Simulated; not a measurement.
**The vacancy V_Sr in SrO (Fm-3m) at charge +1**

Aim: the structure, spin and electronic states of V_Sr in SrO (Fm-3m) with charge +1. The model is a cell of 64 host atoms with 1 Sr taken out.

Main program and level: unnamed code; plane-wave PAW DFT, r2SCAN; relaxation and single points of a defect supercell at fixed charge in a uniform background.

### 1. Starting point

The cell holds 63 atoms: 31 Sr and 32 O. Its edges and angles: a = 10.321 Å, b = 10.321 Å, c = 10.321 Å, α = 90.0°, β = 90.0°, γ = 90.0°. It derives from SrO (space group Fm-3m). Nearest the centre at fractional (0.250, 0.500, 0.500): O16 at 2.58 Å, O30 at 2.58 Å, O31 at 2.58 Å, O23 at 2.58 Å, O28 at 2.58 Å, O60 at 2.58 Å, Sr10 at 3.65 Å, Sr4 at 3.65 Å. The cell carries charge +1.

Structure file:

```xyz
63
Lattice="10.3205 0.0000 0.0000 0.0000 10.3205 0.0000 0.0000 0.0000 10.3205" Properties=species:S:1:pos:R:3 pbc="T T T"
Sr    0.0000    0.0000    2.5801
Sr    0.0000    2.5801    0.0000
Sr    2.5801    0.0000    0.0000
Sr    2.5801    2.5801    2.5801
O     0.0000    0.0000    0.0000
O     0.0000    2.5801    2.5801
O     2.5801    0.0000    2.5801
O     2.5801    2.5801    0.0000
Sr    0.0000    0.0000    7.7404
Sr    0.0000    2.5801    5.1603
Sr    2.5801    0.0000    5.1603
Sr    2.5801    2.5801    7.7404
O     0.0000    0.0000    5.1603
O     0.0000    2.5801    7.7404
O     2.5801    0.0000    7.7404
O     2.5801    2.5801    5.1603
Sr    0.0000    5.1603    2.5801
Sr    0.0000    7.7404    0.0000
Sr    2.5801    5.1603    0.0000
Sr    2.5801    7.7404    2.5801
O     0.0000    5.1603    0.0000
O     0.0000    7.7404    2.5801
O     2.5801    5.1603    2.5801
O     2.5801    7.7404    0.0000
Sr    0.0000    5.1603    7.7404
Sr    0.0000    7.7404    5.1603
Sr    2.5801    7.7404    7.7404
O     0.0000    5.1603    5.1603
O     0.0000    7.7404    7.7404
O     2.5801    5.1603    7.7404
O     2.5801    7.7404    5.1603
Sr    5.1603    0.0000    2.5801
Sr    5.1603    2.5801    0.0000
Sr    7.7404    0.0000    0.0000
Sr    7.7404    2.5801    2.5801
O     5.1603    0.0000    0.0000
O     5.1603    2.5801    2.5801
O     7.7404    0.0000    2.5801
O     7.7404    2.5801    0.0000
Sr    5.1603    0.0000    7.7404
Sr    5.1603    2.5801    5.1603
Sr    7.7404    0.0000    5.1603
Sr    7.7404    2.5801    7.7404
O     5.1603    0.0000    5.1603
O     5.1603    2.5801    7.7404
O     7.7404    0.0000    7.7404
O     7.7404    2.5801    5.1603
Sr    5.1603    5.1603    2.5801
Sr    5.1603    7.7404    0.0000
Sr    7.7404    5.1603    0.0000
Sr    7.7404    7.7404    2.5801
O     5.1603    5.1603    0.0000
O     5.1603    7.7404    2.5801
O     7.7404    5.1603    2.5801
O     7.7404    7.7404    0.0000
Sr    5.1603    5.1603    7.7404
Sr    5.1603    7.7404    5.1603
Sr    7.7404    5.1603    5.1603
Sr    7.7404    7.7404    7.7404
O     5.1603    5.1603    5.1603
O     5.1603    7.7404    7.7404
O     7.7404    5.1603    7.7404
O     7.7404    7.7404    5.1603
```

The host's dielectric constants go in as inputs: 3.86 for the electrons alone, 21.43 with the ions, computed on the host (DFPT, PBEsol, on the r2SCAN cell), and a cell off the functional's own equilibrium shifts the ionic part.

The cell's shortest repeat is 10.3 Å.

The total moment is held at 1 μB.

### 2. Relaxation, r2SCAN

Each atom starts 0.05 Å or so off its site in a random direction: a symmetric start keeps its symmetry, and would miss off-centre moves and Jahn–Teller distortions. Forces are taken at one point at (¼, ¼, ¼). The cell holds 1 electron fewer than the neutral one, with a uniform background that keeps it neutral on the whole. The electron count is odd, so at least one spin is unpaired; this run locks the moment at 1 μB.

Contents of qp1_M1.relax/input.yaml:

```yaml
crystal:
  lattice:
    - [5.16027195, 0.0, 0.0]
    - [0.0, 5.16027195, 0.0]
    - [0.0, 0.0, 5.16027195]
  atoms:
    - { symbol: Sr, position: [0.0, 0.0, 0.5] }
    - { symbol: Sr, position: [0.0, 0.5, 0.0] }
    - { symbol: Sr, position: [0.5, 0.0, 0.0] }
    - { symbol: Sr, position: [0.5, 0.5, 0.5] }
    - { symbol: O, position: [0.0, 0.0, 0.0] }
    - { symbol: O, position: [0.0, 0.5, 0.5] }
    - { symbol: O, position: [0.5, 0.0, 0.5] }
    - { symbol: O, position: [0.5, 0.5, 0.0] }
  supercell: [2, 2, 2]
  defects: [{ vacancy: 26 }]
total_charge: 1
basis:
  ecutwfc: 500
  xc_grid: 2
hamiltonian:
  xc: r2scan
  pseudopotentials: { kind: paw, paw: { folder: soft_1 } }
kpoints:
  mp_grid: { grid: [1, 1, 1], shift: [0.25, 0.25, 0.25] }
magnetization:
  spin_polarized: true
  initial_magnetization: 1
  spin_locking: { lock_magnetization: hard }
scf:
  occupations: { method: fixed }
  max_iter: 100
output:
  forces: true
  charged_corrections: { epsilon: 3.86, static_epsilon: 21.43 }
relax:
  f_tol: 0.02
  max_steps: 80
  random_displacement: { amplitude: 0.05, seed: 6029 }
checkpoint:
  write: "../qp1_M1.relax.run"
  compress: false
  write_wavefunctions: true
  write_every: 100000
```

Run with:

```
$ dft run input.yaml --threads 4 --pin off --max-ram 15073MiB --backend cpu --events-out ev --progress --plain --runs-dir out
```

Numbers of over 12 decimals in the logs are rounded to 6 here.

The log of the run:

```text
[... repeated set-up lines and file paths are left out, and long positions are rounded to six places ...]
Warning: This run holds its total moment fixed (magnetization.spin_locking.lock_magnetization: hard) and mixes its density by anderson or broyden (scf.mixing.algorithm, typed or taken by auto). [...]
Engine: dft, aarch64-unknown-linux-gnu
Pseudopotentials: kind: paw
Pseudopotential: Sr, paw, valence charge 10, recommended cutoff 500 eV (meta_gga), soft_1/Sr.paw
Pseudopotential: O, paw, valence charge 6, recommended cutoff 500 eV (meta_gga), soft_1/O.paw
Functional definition: r2SCAN
  parameter k0 = 0.174
  parameter k1 = 0.065
  parameter a1 = 4.9479
  exchange = r2scan_x(k0 = k0, k1 = k1, a1 = a1)
  correlation = r2scan_c
Crystal: 63 atoms, lattice volume = 1099.279 Å³
Basis set: ecut = 500 eV, 28017 PW (Γ), exchange–correlation on 160×160×160 points (8 copies of the dense FFT grid, shifted against one another)
Bands: 314, of which v1, the nominal top of the filled ones, is band 251 counted from 1 (250 counted from 0)
Symmetry: 1 space group operations
k-points: 1
Non-local potential: Sr, projectors of the file, l = 0: 3, l = 1: 2, l = 2: 2
Non-local potential: O, projectors of the file, l = 0: 2, l = 1: 2, l = 2: 1
PAW form: soft (Blöchl's): semilocal exchange-correlation on the pseudo side does not see the compensation charge
PAW frozen core: Sr, regenerated for the run's functional (the file was generated under x = pbe(κ = 0.804, μ = 0.219515), c = pbe(β = 0.066725))
PAW frozen core: O, regenerated for the run's functional (the file was generated under x = pbe(κ = 0.804, μ = 0.219515), c = pbe(β = 0.066725))
PAW one-centre angular grid: Sr, 302 points (default); XC on 160 Gauss nodes
PAW one-centre angular grid: O, 302 points (default); XC on 160 Gauss nodes
Initial density: superposition of atomic densities (chi_scale 0.1, normalization cell, long waves kept (reshape's long-wave potential 0.33 eV rms))
Starting moments: Σ|m| = 1 μB on 63 of 63 sites
Initial wavefunctions: pseudopotential atomic-orbital guess
Functional: x = r2scan, c = r2scan; τ floored in thin density (d = 2e-4 eV/Å³)
SCF iter   1: F=—  HF=-128514.970579 eV  |F-HF|=—  |Δ(HF+E_count)|=         —  Δρ=4.18e-2 (↑3.86e-2 ↓4.18e-2)  dr2=7.34e1  dr2_τ=6.89e-1  dr2_m=1.94e-1  M=1.000 μB ∫|m|=1.105 μB  β_m=1.20  ethr=3.10e-3  ⟨swp⟩=7.0  Hψ=2382  notcnv=0  defer=118
preconditioner: auto → Resta (q_TF=auto, 2.393 Å⁻¹)  ε∞=3.2  [insulator: Δε(μ)=0.035 eV  Ē_g=15.709 eV  n_scr=250 (ndim 8)  ℏωp=23.5 eV  f_vac=0.002  ε∞_Penn≈3.2]
spin=Collinear: Resta preconditioning applied to the charge; magnetization (m = ρ↑ − ρ↓) channel mixes plain (no charge-response kernel on spin).
SCF iter   2: F=—  HF=-128507.887589 eV  |F-HF|=—  |Δ(HF+E_count)|=    7.08e0  Δρ=2.40e-2 (↑2.19e-2 ↓2.40e-2)  dr2=3.11e1  dr2_τ=4.20e-1  dr2_m=9.61e-2  M=1.000 μB ∫|m|=1.233 μB  β_m=1.20  ethr=3.10e-3  ⟨swp⟩=3.0  Hψ=1098  notcnv=0  defer=123  κ⁻¹=1.0e0(r=1)
SCF iter   3: F=—  HF=-128508.519669 eV  |F-HF|=—  |Δ(HF+E_count)|=   6.32e-1  Δρ=2.25e-2 (↑1.71e-2 ↓2.25e-2)  dr2=2.09e1  dr2_τ=3.54e-1  dr2_m=3.58e-1  M=1.000 μB ∫|m|=1.252 μB  β_m=1.20  ethr=3.10e-3  ⟨swp⟩=2.5  Hψ=1118  notcnv=0  defer=122  κ⁻¹=3.0e-1(r=2)
SCF iter   4: F=—  HF=-128507.942061 eV  |F-HF|=—  |Δ(HF+E_count)|=   5.78e-1  Δρ=1.62e-2 (↑1.44e-2 ↓1.62e-2)  dr2=1.12e1  dr2_τ=1.28e-1  dr2_m=4.47e-1  M=1.000 μB ∫|m|=2.753 μB  β_m=1.20  ethr=3.10e-3  ⟨swp⟩=2.0  Hψ=734  notcnv=0  defer=123  κ⁻¹=1.0e-1(r=3)
SCF iter   5: F=—  HF=-128508.055215 eV  |F-HF|=—  |Δ(HF+E_count)|=   1.13e-1  Δρ=1.33e-2 (↑1.33e-2 ↓1.17e-2)  dr2=9.69e0  dr2_τ=8.15e-2  dr2_m=8.28e-2  M=1.000 μB ∫|m|=1.770 μB  β_m=1.20  ethr=2.24e-3  ⟨swp⟩=2.0  Hψ=676  notcnv=0  defer=121  κ⁻¹=1.5e-2(r=4)
SCF iter   6: F=—  HF=-128508.594233 eV  |F-HF|=—  |Δ(HF+E_count)|=   5.39e-1  Δρ=1.32e-2 (↑1.32e-2 ↓1.02e-2)  dr2=6.31e0  dr2_τ=9.53e-2  dr2_m=4.20e-1  M=1.000 μB ∫|m|=2.931 μB  β_m=1.20  ethr=1.93e-3  ⟨swp⟩=2.5  Hψ=705  notcnv=0  defer=122  κ⁻¹=1.3e-2(r=5)
SCF iter   7: F=—  HF=-128508.636158 eV  |F-HF|=—  |Δ(HF+E_count)|=   4.19e-2  Δρ=9.98e-3 (↑8.82e-3 ↓9.98e-3)  dr2=4.34e0  dr2_τ=5.24e-2  dr2_m=2.07e-1  M=1.000 μB ∫|m|=3.076 μB  β_m=1.20  ethr=1.26e-3  ⟨swp⟩=2.0  Hψ=910  notcnv=0  defer=122  κ⁻¹=9.4e-3(r=6)
SCF iter   8: F=—  HF=-128508.569265 eV  |F-HF|=—  |Δ(HF+E_count)|=   6.69e-2  Δρ=8.16e-3 (↑6.35e-3 ↓8.16e-3)  dr2=2.39e0  dr2_τ=3.02e-2  dr2_m=1.54e-1  M=1.000 μB ∫|m|=3.101 μB  β_m=1.20  ethr=8.66e-4  ⟨swp⟩=2.0  Hψ=732  notcnv=0  defer=123  κ⁻¹=1.9e-3(r=7)
SCF iter   9: F=—  HF=-128508.652580 eV  |F-HF|=—  |Δ(HF+E_count)|=   8.33e-2  Δρ=1.28e-2 (↑1.28e-2 ↓5.76e-3)  dr2=3.68e0  dr2_τ=4.96e-2  dr2_m=4.89e-1  M=1.000 μB ∫|m|=3.319 μB  β_m=1.20  ethr=4.78e-4  ⟨swp⟩=3.0  Hψ=1038  notcnv=0  defer=123  κ⁻¹=1.3e-3(r=8)
SCF iter  10: F=—  HF=-128508.673755 eV  |F-HF|=—  |Δ(HF+E_count)|=   2.12e-2  Δρ=1.21e-2 (↑1.21e-2 ↓5.40e-3)  dr2=3.39e0  dr2_τ=4.45e-2  dr2_m=4.22e-1  M=1.000 μB ∫|m|=3.342 μB  β_m=1.20  ethr=4.78e-4  ⟨swp⟩=1.0  Hψ=590  notcnv=0  defer=121  κ⁻¹=1.7e-4(r=8)
SCF iter  11: F=—  HF=-128508.684705 eV  |F-HF|=—  |Δ(HF+E_count)|=   1.10e-2  Δρ=1.03e-2 (↑1.03e-2 ↓5.49e-3)  dr2=2.75e0  dr2_τ=3.45e-2  dr2_m=3.17e-1  M=1.000 μB ∫|m|=3.317 μB  β_m=1.20  ethr=4.78e-4  ⟨swp⟩=1.5  Hψ=605  notcnv=0  defer=121  κ⁻¹=3.5e-4(r=8)
SCF iter  12: F=—  HF=-128508.677116 eV  |F-HF|=—  |Δ(HF+E_count)|=   7.59e-3  Δρ=8.56e-3 (↑8.56e-3 ↓7.31e-3)  dr2=2.46e0  dr2_τ=3.18e-2  dr2_m=2.85e-1  M=1.000 μB ∫|m|=3.330 μB  β_m=1.20  ethr=4.78e-4  ⟨swp⟩=2.5  Hψ=770  notcnv=0  defer=123  κ⁻¹=5.9e-4(r=8)
SCF iter  13: F=—  HF=-128508.617478 eV  |F-HF|=—  |Δ(HF+E_count)|=   5.96e-2  Δρ=9.56e-3 (↑9.56e-3 ↓5.10e-3)  dr2=2.20e0  dr2_τ=2.84e-2  dr2_m=3.00e-1  M=1.000 μB ∫|m|=3.346 μB  β_m=1.20  ethr=4.78e-4  ⟨swp⟩=1.0  Hψ=510  notcnv=0  defer=118  κ⁻¹=7.0e-4(r=8)
SCF iter  14: F=—  HF=-128508.729364 eV  |F-HF|=—  |Δ(HF+E_count)|=   1.12e-1  Δρ=1.16e-2 (↑1.16e-2 ↓6.11e-3)  dr2=3.73e0  dr2_τ=4.25e-2  dr2_m=3.26e-1  M=1.000 μB ∫|m|=3.436 μB  β_m=1.20  ethr=4.40e-4  ⟨swp⟩=3.5  Hψ=935  notcnv=0  defer=122  κ⁻¹=6.1e-4(r=8)
SCF iter  15: F=—  HF=-128508.609771 eV  |F-HF|=—  |Δ(HF+E_count)|=   1.20e-1  Δρ=6.92e-3 (↑6.92e-3 ↓2.00e-3)  dr2=7.87e-1  dr2_τ=1.34e-2  dr2_m=1.22e-1  M=1.000 μB ∫|m|=3.318 μB  β_m=1.20  ethr=4.40e-4  ⟨swp⟩=2.5  Hψ=1085  notcnv=0  defer=123  κ⁻¹=4.9e-4(r=8)
[...]
SCF iter   9: F=—  HF=-128510.033441 eV  |F-HF|=—  |Δ(HF+E_count)|=   7.23e-7  Δρ=2.00e-5 (↑1.99e-5 ↓2.00e-5)  dr2=1.47e-5  dr2_τ=2.45e-7  dr2_m=1.68e-6  M=1.000 μB ∫|m|=3.391 μB  β_m=1.20  ethr=9.94e-9  ⟨swp⟩=1.5  Hψ=533  notcnv=0  defer=118  κ⁻¹=9.7e-5(r=8)
SCF iter  10: F=—  HF=-128510.033442 eV  |F-HF|=—  |Δ(HF+E_count)|=   8.07e-7  Δρ=2.27e-5 (↑2.27e-5 ↓7.34e-6)  dr2=1.08e-5  dr2_τ=1.42e-7  dr2_m=1.26e-6  M=1.000 μB ∫|m|=3.391 μB  β_m=1.20  ethr=2.93e-9  ⟨swp⟩=2.0  Hψ=756  notcnv=0  defer=118  κ⁻¹=6.2e-4(r=8)
SCF iter  11: F=—  HF=-128510.033442 eV  |F-HF|=—  |Δ(HF+E_count)|=   7.08e-8  Δρ=8.37e-6 (↑8.37e-6 ↓3.83e-6)  dr2=1.19e-6  dr2_τ=2.45e-8  dr2_m=1.75e-7  M=1.000 μB ∫|m|=3.391 μB  β_m=1.20  ethr=2.15e-9  ⟨swp⟩=1.5  Hψ=597  notcnv=0  defer=118  κ⁻¹=5.4e-4(r=8)
SCF iter  12: F=—  HF=-128510.033442 eV  |F-HF|=—  |Δ(HF+E_count)|=   1.08e-7  Δρ=3.43e-6 (↑3.06e-6 ↓3.43e-6)  dr2=2.59e-7  dr2_τ=5.61e-9  dr2_m=2.25e-8  M=1.000 μB ∫|m|=3.391 μB  β_m=1.20  ethr=2.37e-10  ⟨swp⟩=1.5  Hψ=543  notcnv=0  defer=118  κ⁻¹=1.7e-4(r=8)
SCF iter  13: F=—  HF=-128510.033442 eV  |F-HF|=—  |Δ(HF+E_count)|=   5.06e-8  Δρ=2.22e-6 (↑2.22e-6 ↓1.78e-6)  dr2=8.10e-8  dr2_τ=1.91e-9  dr2_m=4.20e-9  M=1.000 μB ∫|m|=3.391 μB  β_m=1.20  ethr=2.00e-11  ⟨swp⟩=3.0  Hψ=1863  notcnv=0  κ⁻¹=7.6e-5(r=8)
SCF iter  14: F=-128510.033442 eV  HF=-128510.033442 eV  |F-HF|=1.98e-8  |Δ(HF+E_count)|=   2.45e-8  Δρ=1.48e-6 (↑1.48e-6 ↓1.32e-6)  dr2=3.28e-8  dr2_τ=1.07e-9  dr2_m=1.82e-9  M=1.000 μB ∫|m|=3.391 μB  ethr=1.62e-11  ⟨swp⟩=3.0  Hψ=1510  notcnv=0
SCF 6 converged in 14 iterations: F = -128510.033442 eV  dr2 = 3.28e-8
relax step   6: F+E_penalty+E_count = -128510.03344201 eV  Δ(F+E_penalty+E_count) = -4.204e-4 eV  max|allowed force component| = 3.936e-3 eV/Å  Δτ_max = 0.0044 Å  (14 SCF iters, accepted)
NSCF: frozen V_eff on 1 k-points
the band table was solved once a step of the walk had ended and its energy, with any forces and stress, was formed, with the checks that follow a solve (3210 applications of the Hamiltonian). They found nothing against the state; [...]
iter 1 solved again at ethr=6.60e-12 eV; its pass at ethr=3.10e-3 eV (dr2=3.30e-8 eV) is discarded
SCF iter   1: F=—  HF=-128510.033442 eV  |F-HF|=—  |Δ(HF+E_count)|=         —  Δρ=1.48e-6 (↑1.48e-6 ↓1.32e-6)  dr2=3.29e-8  dr2_τ=1.07e-9  dr2_m=1.82e-9  M=1.000 μB ∫|m|=3.391 μB  β_m=1.20  ethr=6.60e-12  ⟨swp⟩=3.0  Hψ=2223  notcnv=0
SCF iter   2: F=-128510.033442 eV  HF=-128510.033442 eV  |F-HF|=1.34e-8  |Δ(HF+E_count)|=   1.25e-8  Δρ=1.00e-6 (↑1.00e-6 ↓9.51e-7)  dr2=1.61e-8  dr2_τ=4.97e-10  dr2_m=4.45e-10  M=1.000 μB ∫|m|=3.391 μB  ethr=6.57e-12  ⟨swp⟩=3.0  Hψ=1174  notcnv=0
SCF 7 converged in 2 iterations: F = -128510.033442 eV  dr2 = 1.61e-8
NSCF: frozen V_eff on 1 k-points
the band table was solved once a step of the walk had ended and its energy, with any forces and stress, was formed, with the checks that follow a solve (2063 applications of the Hamiltonian). They found nothing against the state; [...]
SCF converged after 2 iterations
Stability not checked: this state was not tested for a lower state beside it, because the mixer in use, unlike msr1, does not test its closes by its own steps (another_mixer; see scf.mixing.algorithm and scf.lower_state_search)
Magnetization: 1.0000 μB (251.0000 up, 250.0000 down)
Absolute magnetization: 3.3860 μB (∫|ρ↑−ρ↓|, with the PAW one-centre terms)
Spin contamination: 1.0176 ħ² per cell (⟨S²⟩ above its minimum at these occupations)
Per-site moments (μB) at R_I (Å): [(0.000593622, 1.059426), (0.000954709, 1.061246), (0.000177914, 1.058234), [... 60 left out ...]
Free energy (F): -128510.033442 eV
Harris-Foulkes:  -128510.033442 eV  (|F-HF|=1.34e-8)
Internal energy: -128510.033442 eV  (E = F + TS)
E sigma→0 (E₀):  -128510.033442 eV
Fermi energy:    7.002585 (↑ 6.966035, ↓ 7.009305) eV
--- Per-component energies (eV) ---
  E_band       = -2398.958532
  E_kinetic    = 12717.165193
  E_local      = -28979.562132  (includes V_loc(G=0)·N_el)
  E_nonlocal   = 8863.215756
  E_hartree    = 7952.577253
  E_xc         = -7435.916845
  E_vxc        = -8631.971815  (∫ρ·V_xc dr)
  E_paw        = -89326.811203  (= ΣΔE_a)
  E_vpaw       = -2770.231252  (= ΣTr[D̂ρ^β])
  E_aug_tail   = 0.008661  (compensation charges beyond the density's cutoff)
  E_vtau       = 497.262639  (kinetic-family band-sum trace: ∫τ·v_τ [+ j·A + Jᵃ·Aᵃ] dr)
  E_ewald      = -32295.160886
  E_core_change = -5.549238  (= ΣΔE_core)
  E_smearing   = -0.000000  (= −TS)
  E_closure    = 0.000000  (closes the sum)
  E_deformation_potential = 18.090653  (in the stress; not in F)
  Σ components = -128510.033442   (vs F -128510.033442, Δ=0.00e0)
--- Forces (eV/Å), atoms counted from 1 ---
  atom   1  Sr    -0.00376393     0.00081620     0.00055302
  atom   2  Sr    -0.00418853    -0.00130415     0.00101333
  [... 1 atom left out ...]
  atom   4  Sr    -0.00198507    -0.00272821    -0.00102968
  [... 5 atoms left out ...]
  atom  10  Sr    -0.00178691    -0.00235463    -0.00356683
  [... 5 atoms left out ...]
  atom  16  O     -0.00057173     0.00280123    -0.00142760
  [... 3 atoms left out ...]
  atom  20  Sr     0.00203169     0.00131746    -0.00168471
  [... 2 atoms left out ...]
  atom  23  O      0.00069470     0.00086514    -0.00490364
  [... 3 atoms left out ...]
  atom  27  Sr    -0.00166140     0.00212374    -0.00054548
  atom  28  O      0.00225566    -0.00029928    -0.00241430
  [... 1 atom left out ...]
  atom  30  O      0.00054858    -0.00049570     0.00038143
  atom  31  O     -0.00085875    -0.00194507    -0.00299659
  [... 28 atoms left out ...]
  atom  60  O     -0.00189398     0.00085381    -0.00320282
  [... 3 atoms left out ...]
  max |Σ_I F_I| component: 9.71e-2 eV/Å
--- Charged-cell corrections in eV (Makov–Payne, q = +1.000 e, ε = 21.430) ---
  F (periodic)     = -128510.033442  (uncorrected; the corrections below are reported, never added to it)
  E_corr1          = +0.092364  (monopole, q²α_M/2εL)
  F Makov-Payne    = -128509.941078  (F + E_corr1; no measured alignment; for a localised charge, not one spread in a band: unchecked)
  no potential alignment in this run, which stands beside a crystal: run the host's input off dft write-host-input, and read the two finished runs by dft place-levels (neither reads a slab, a wire or a sheet, whose cell leaves a vacuum)
--- Band table (eV) ---
  k-point 0 ↑: bands = ["-26.1931", "-26.1643", "-26.1632", "-26.1504", [... 306 left out ...] "15.1551", "15.2394", "15.2426", "15.3341"]
  k-point 0 ↓: bands = ["-26.1945", "-26.1660", "-26.1651", "-26.1524", [... 306 left out ...] "15.1542", "15.2439", "15.2456", "15.3354"]
--- Relaxed structure (6 steps of the walk, 5 accepted, 0 SCFs on fresh bases) ---
  F+E_penalty+E_count = -128510.03344201 eV   max|allowed force component| = 3.936e-3 eV/Å
  atoms:
    - { symbol: Sr, position: [0.000380, -0.000330, 0.249898] }
    - { symbol: Sr, position: [0.000544, 0.250607, -0.001351] }
    [... 1 atom left out ...]
    - { symbol: Sr, position: [0.249545, 0.251863, 0.251088] }
    [... 5 atoms left out ...]
    - { symbol: Sr, position: [0.001694, 0.251740, 0.498529] }
    [... 5 atoms left out ...]
    - { symbol: O, position: [0.249232, 0.229685, 0.498117] }
    [... 3 atoms left out ...]
    - { symbol: Sr, position: [0.249533, 0.747173, 0.251833] }
    [... 2 atoms left out ...]
    - { symbol: O, position: [0.248810, 0.498878, 0.229274] }
    [... 3 atoms left out ...]
    - { symbol: Sr, position: [0.249957, 0.747794, 0.747085] }
    - { symbol: O, position: [-0.020313, 0.499292, 0.498121] }
    [... 1 atom left out ...]
    - { symbol: O, position: [0.250690, 0.500760, 0.769039] }
    - { symbol: O, position: [0.250312, 0.769919, 0.500128] }
    [... 28 atoms left out ...]
    - { symbol: O, position: [0.519909, 0.500336, 0.500139] }
    [... 3 atoms left out ...]
```

Wall time 13 min (4 threads of Arm Neoverse V2, shared host); peak memory 4.9 GiB.

Relaxation path:

```
step  energy less that of the first step (eV)  largest force component (eV/Å)
   1                                   0.0000                          1.2972
   2                                  -1.1512                          0.3639
   3                                  -1.2984                          0.2367
   4                                  -1.3308                          0.0250
   5                                  -1.3268                          0.0782
   6                                  -1.3312                          0.0039
```

Relaxation step 5 was tried and not accepted.

The atoms that moved most (Å, from the sites as typed, ahead of the random displacement, the mean shift of all atoms taken out):

```
atom      dx      dy      dz  length
 O60   0.208   0.005   0.011   0.208
 O16  -0.005  -0.208  -0.010   0.208
 O31   0.006   0.207   0.011   0.208
 O28  -0.207  -0.006  -0.010   0.207
 O30   0.010   0.010   0.206   0.207
 O23  -0.010  -0.010  -0.204   0.205
Sr25   0.028   0.002  -0.028   0.040
Sr20  -0.002  -0.027   0.029   0.040
```

The largest force component ends at 0.0039 eV/Å, within the tolerance of 0.02 eV/Å. The energy fell by 1.33 eV, counted from the randomly displaced start.

The atoms nearest to the centre after the run:

```
atom  distance (Å)
 O30         2.777
 O60         2.786
 O31         2.786
 O28         2.790
 O16         2.790
 O23         2.794
Sr12         3.604
Sr25         3.604
Sr56         3.611
Sr27         3.611
Sr48         3.615
Sr20         3.615
Sr57         3.617
Sr41         3.618
Sr26         3.620
Sr10         3.624
```

(Continued in part 2 of 2.)

[Logs are printed without paths, hosts, clocks, repeated set-up lines and the standing remarks that a program may print on its own settings, such as how far it seeks lower states.]

[Hosts, paths, dates, database ids (printed as entryN), source tags and the programs' standing remarks are cut or masked in the printed files.]

[A defect's name tells the site on which it was built; relaxed atoms can leave that site.]

[For some hosts the program warned that the k-mesh of the response run may be too coarse for force constants and the static dielectric constant; such warnings are not shown here.]
